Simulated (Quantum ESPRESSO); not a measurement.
## Collinear magnetic orders of BaCoS2 with Quantum ESPRESSO

Aim: find out which collinear order of BaCoS2 costs least.

Program: Quantum ESPRESSO 7.5. Level of theory: LDA; plane waves with GBRV 1.5 LDA potentials, no spin-orbit coupling. Results are calculated unless marked as measured.

### Step 1. Set-up

The structure is orthorhombic, space group Cmme (No. 67). The conventional cell has a = 6.441 Å, b = 6.493 Å, c = 8.941 Å, α = 90.00°, β = 90.00°, γ = 90.00°. Nearest to Ba lie 9 S at 3.12 to 3.54 Å and 1 Co at 3.53 Å. Nearest to Co lie 5 S at 2.29 to 2.43 Å. S has 1 Co at 2.29 Å and 5 Ba at 3.12 to 3.27 Å nearest. Nearest to S lie 4 Co at 2.43 Å and 4 Ba at 3.54 Å. Farther neighbours and most contacts between anions are not listed.

The cell comes from the Crystallography Open Database.

### Step 2. Start 1: ferro ++

The signs are those of the starting moments on the seeded atoms, the atoms that are given a moment.

pw.in reads:

```
&CONTROL
  calculation = 'scf'
  prefix = 'pwscf'
  outdir = './tmp'
  pseudo_dir = './pseudo'
  disk_io = 'nowf'
/
&SYSTEM
  ibrav = 0
  celldm(1) = 8
  nat = 8
  ntyp = 3
  ecutwfc = 40
  ecutrho = 280
  nbnd = 54
  occupations = 'smearing'
  smearing = 'fd'
  degauss = 0.00367493
  nspin = 2
  starting_magnetization(1) = 0
  starting_magnetization(2) = 0.1765
  starting_magnetization(3) = 0
/
&ELECTRONS
  conv_thr = 1.6d-08
  electron_maxstep = 150
  mixing_beta = 0.3
/
ATOMIC_SPECIES
Ba    137.3270 ba_lda_v1.uspp.F.UPF
Co     58.9332 co_lda_v1.2.uspp.F.UPF
S      32.0600 s_lda_v1.4.uspp.F.UPF
CELL_PARAMETERS alat
   0.7607683054095   -0.7668272397966    0.0000000000000
   0.7607683054095    0.7668272397966    0.0000000000000
   0.0000000000000    0.0000000000000    2.1119106737286
ATOMIC_POSITIONS crystal
Ba      0.7500000000    0.2500000000    0.1981000000
Ba      0.2500000000    0.7500000000    0.8019000000
Co      0.7500000000    0.2500000000    0.5932000000
Co      0.2500000000    0.7500000000    0.4068000000
S       0.7500000000    0.2500000000    0.8496000000
S       0.2500000000    0.7500000000    0.1504000000
S       0.7500000000    0.7500000000    0.5000000000
S       0.2500000000    0.2500000000    0.5000000000
K_POINTS automatic
4 4 2 0 0 0
```

Started as:

```sh
> OMP_NUM_THREADS=1 mpirun -n 4 pw.x -nk 4 -in pw.in > pw.out
```

Output:

```text
Program PWSCF v.7.5 starts

     Message from routine setup:
     using ibrav=0 with symmetry is DISCOURAGED, use correct ibrav instead

     K-points division:     npool     =       4
     Subspace diagonalization in iterative solution of the eigenvalue problem:

     G-vector sticks info
     --------------------
     sticks:   dense  smooth     PW     G-vecs:    dense   smooth      PW
     Sum        1657     949    281                99833    43153    6917

     Using Slab Decomposition

     bravais-lattice index     =            0
     lattice parameter (alat)  =       8.0000  a.u.
     unit-cell volume          =    1261.6109 (a.u.)^3
     number of atoms/cell      =            8
     number of atomic types    =            3
     number of electrons       =        78.00
     number of Kohn-Sham states=           54
     kinetic-energy cutoff     =      40.0000  Ry
     charge density cutoff     =     280.0000  Ry
     scf convergence threshold =      1.6E-08
     mixing beta               =       0.3000
     number of iterations used =            8  plain     mixing
     Exchange-correlation=  SLA  PZ   NOGX NOGC
                           (   1   1   0   0   0   0   0)

     celldm(1)=   8.000000  celldm(2)=   0.000000  celldm(3)=   0.000000
     celldm(4)=   0.000000  celldm(5)=   0.000000  celldm(6)=   0.000000

     crystal axes: (cart. coord. in units of alat)
               a(1) = (   0.760768  -0.766827   0.000000 )
               a(2) = (   0.760768   0.766827   0.000000 )
               a(3) = (   0.000000   0.000000   2.111911 )

     reciprocal axes: (cart. coord. in units 2 pi/alat)
               b(1) = (  0.657230 -0.652037  0.000000 )
               b(2) = (  0.657230  0.652037 -0.000000 )
               b(3) = ( -0.000000  0.000000  0.473505 )

     PseudoPot. # 1 for Ba read from file:
     ba_lda_v1.uspp.F.UPF
     Pseudo is Ultrasoft + core correction, Zval = 10.0
     Generated by new atomic code, or converted to UPF format
     Using radial grid of  907 points,  7 beta functions with:
                l(1) =   0
                l(2) =   0
                l(3) =   1
                l(4) =   1
                l(5) =   2
                l(6) =   2
                l(7) =   3
     Q(r) pseudized with  6 coefficients,  rinner =    1.700   1.700   1.700
                                                       1.700   1.700   1.700
                                                       1.700

     PseudoPot. # 2 for Co read from file:
     co_lda_v1.2.uspp.F.UPF
     Pseudo is Ultrasoft + core correction, Zval = 17.0
     Generated by new atomic code, or converted to UPF format
     Using radial grid of  863 points,  6 beta functions with:
                l(1) =   0
                l(2) =   0
                l(3) =   1
                l(4) =   1
                l(5) =   2
                l(6) =   2
     Q(r) pseudized with  8 coefficients,  rinner =    1.200   1.200   1.200
                                                       1.200   1.200

     PseudoPot. # 3 for S  read from file:
     s_lda_v1.4.uspp.F.UPF
     Pseudo is Ultrasoft + core correction, Zval =  6.0
     Generated by new atomic code, or converted to UPF format
     Using radial grid of  907 points,  6 beta functions with:
                l(1) =   0
                l(2) =   0
                l(3) =   1
                l(4) =   1
                l(5) =   2
                l(6) =   2
     Q(r) pseudized with  8 coefficients,  rinner =    1.300   1.300   1.300
                                                       1.300   1.300

     atomic species   valence    mass     pseudopotential
     Ba               10.00   137.32700     Ba( 1.00)
     Co               17.00    58.93320     Co( 1.00)
     S                 6.00    32.06000     S ( 1.00)

     Starting magnetic structure
     atomic species   magnetization
     Ba              0.000
     Co              0.176
     S               0.000

      8 Sym. Ops., with inversion, found ( 4 have fractional translation)

   Cartesian axes

     site n.     atom                  positions (alat units)
         1        Ba     tau(   1) = (   0.7607683  -0.3834136   0.4183695  )
         2        Ba     tau(   2) = (   0.7607683   0.3834136   1.6935412  )
         3        Co     tau(   3) = (   0.7607683  -0.3834136   1.2527854  )
         4        Co     tau(   4) = (   0.7607683   0.3834136   0.8591253  )
         5        S      tau(   5) = (   0.7607683  -0.3834136   1.7942793  )
         6        S      tau(   6) = (   0.7607683   0.3834136   0.3176314  )
         7        S      tau(   7) = (   1.1411525  -0.0000000   1.0559553  )
         8        S      tau(   8) = (   0.3803842   0.0000000   1.0559553  )

     number of k points=    14  Fermi-Dirac smearing, width (Ry)=  0.0037
                       cart. coord. in units 2pi/alat
        k(    1) = (   0.0000000   0.0000000   0.0000000), wk =   0.0312500
        k(    2) = (   0.0000000   0.0000000  -0.2367524), wk =   0.0312500
        k(    3) = (   0.1643076   0.1630093   0.0000000), wk =   0.1250000
        k(    4) = (   0.1643076   0.1630093  -0.2367524), wk =   0.1250000
        k(    5) = (  -0.3286152  -0.3260187   0.0000000), wk =   0.0625000
        [... 9 further k-points ...]

     Dense  grid:    99833 G-vectors     FFT dimensions: (  48,  48,  90)

     Smooth grid:    43153 G-vectors     FFT dimensions: (  36,  36,  72)

     Check: negative core charge=   -0.000011
     Generating pointlists ...
     new r_m :   0.3036 (alat units)  2.4288 (a.u.) for type    1
     new r_m :   0.2234 (alat units)  1.7869 (a.u.) for type    2
     new r_m :   0.2234 (alat units)  1.7869 (a.u.) for type    3

     Initial potential from superposition of free atoms

     starting charge      75.9744, renormalised to      78.0000

     negative rho (up, down):  1.016E-01 1.016E-01
     Starting wfcs are   68 randomized atomic wfcs

     Self-consistent Calculation

     iteration #  1     ecut=    40.00 Ry     beta= 0.30
     Davidson diagonalization with overlap
     ethr =  1.00E-02,  avg # of iterations =  3.8

     negative rho (up, down):  9.753E-02 9.737E-02

     total energy              =    -832.21024738 Ry
     estimated scf accuracy    <       6.77965899 Ry

     total magnetization       =     6.13 Bohr mag/cell
     absolute magnetization    =     6.60 Bohr mag/cell

     iteration #  2     ecut=    40.00 Ry     beta= 0.30
     Davidson diagonalization with overlap
     ethr =  8.69E-03,  avg # of iterations =  2.8

     negative rho (up, down):  9.663E-02 9.651E-02

     total energy              =    -833.06424234 Ry
     estimated scf accuracy    <      14.52176121 Ry

     total magnetization       =     0.93 Bohr mag/cell
     absolute magnetization    =     1.16 Bohr mag/cell

     iteration #  3     ecut=    40.00 Ry     beta= 0.30
     Davidson diagonalization with overlap
     ethr =  8.69E-03,  avg # of iterations =  2.0

     negative rho (up, down):  9.528E-02 9.513E-02

     total energy              =    -834.33740014 Ry
     estimated scf accuracy    <       0.45777128 Ry

     total magnetization       =     4.25 Bohr mag/cell
     absolute magnetization    =     4.40 Bohr mag/cell

     [... further iterations left out ...]

     iteration # 13     ecut=    40.00 Ry     beta= 0.30
     Davidson diagonalization with overlap
     ethr =  2.95E-09,  avg # of iterations =  3.9

     negative rho (up, down):  9.068E-02 9.094E-02

     total energy              =    -834.39508608 Ry
     estimated scf accuracy    <       0.00000072 Ry

     total magnetization       =     4.02 Bohr mag/cell
     absolute magnetization    =     4.05 Bohr mag/cell

     iteration # 14     ecut=    40.00 Ry     beta= 0.30
     Davidson diagonalization with overlap
     ethr =  9.25E-10,  avg # of iterations =  2.2

     negative rho (up, down):  9.068E-02 9.094E-02

     total energy              =    -834.39508620 Ry
     estimated scf accuracy    <       0.00000004 Ry

     total magnetization       =     4.02 Bohr mag/cell
     absolute magnetization    =     4.05 Bohr mag/cell

     iteration # 15     ecut=    40.00 Ry     beta= 0.30
     Davidson diagonalization with overlap
     ethr =  4.84E-11,  avg # of iterations =  5.4

     negative rho (up, down):  9.068E-02 9.094E-02

     total energy              =    -834.39508623 Ry
     estimated scf accuracy    <       0.00000004 Ry

     total magnetization       =     4.02 Bohr mag/cell
     absolute magnetization    =     4.05 Bohr mag/cell

     iteration # 16     ecut=    40.00 Ry     beta= 0.30
     Davidson diagonalization with overlap
     ethr =  4.84E-11,  avg # of iterations =  1.9

     negative rho (up, down):  9.068E-02 9.094E-02

     Magnetic moment per site  (integrated on atomic sphere of radius R)
     atom   1 (R=0.304)  charge=  7.3870  magn=  0.0059
     atom   2 (R=0.304)  charge=  7.3870  magn=  0.0059
     atom   3 (R=0.223)  charge= 15.0647  magn=  1.6147
     atom   4 (R=0.223)  charge= 15.0647  magn=  1.6147
     atom   5 (R=0.223)  charge=  3.7570  magn=  0.1025
     atom   6 (R=0.223)  charge=  3.7570  magn=  0.1025
     atom   7 (R=0.223)  charge=  3.7187  magn=  0.0840
     atom   8 (R=0.223)  charge=  3.7187  magn=  0.0840

     End of self-consistent calculation

     [... lines left out ...]
     the Fermi energy is     8.2799 ev

!    total energy              =    -834.39508624 Ry
     estimated scf accuracy    <          1.7E-09 Ry
     smearing contrib. (-TS)   =      -0.00429406 Ry
     internal energy E=F+TS    =    -834.39079218 Ry

     The total energy is F=E-TS. E is the sum of the following terms:
     one-electron contribution =    -692.66255053 Ry
     hartree contribution      =     377.41562567 Ry
     xc contribution           =    -153.55336290 Ry
     ewald contribution        =    -365.59050443 Ry

     total magnetization       =     4.02 Bohr mag/cell
     absolute magnetization    =     4.05 Bohr mag/cell

     convergence has been achieved in  16 iterations

=------------------------------------------------------------------------------=
   JOB DONE.
=------------------------------------------------------------------------------=
```

The job ended after 58 s (4 MPI ranks of Intel Xeon Platinum 8375C at 2.90GHz (Ice Lake), shared host; peak memory 1.2 GiB; 3.9 min of CPU time).

Spin moment in the atom's sphere by atom:

```csv
atom,spin moment in the atom's sphere (μB)
Ba1,0.01
Ba2,0.01
Co3,1.61
Co4,1.61
S5,0.10
S6,0.10
S7,0.08
S8,0.08
```

This step gave:

* smearing term TS: 0.05842 eV
* magnetization: 4.022 μB
* absolute magnetization: 4.048 μB
* final state: ferromagnetic

[end of part 1 of 2]

[Logs and program files are shortened in this print: banners, set-up blocks, solver, clock and traceback lines can be left out without a mark of their own.]

[Logs are printed without paths, hosts, clocks, repeated set-up lines and the standing remarks that a program may print on its own settings, such as how far it seeks lower states.]

[Hosts, paths, dates, database ids (printed as entryN), source tags and the programs' standing remarks are cut or masked in the printed files.]

[Where a cell is said to come from a database of computed structures, the database is the Materials Project.]
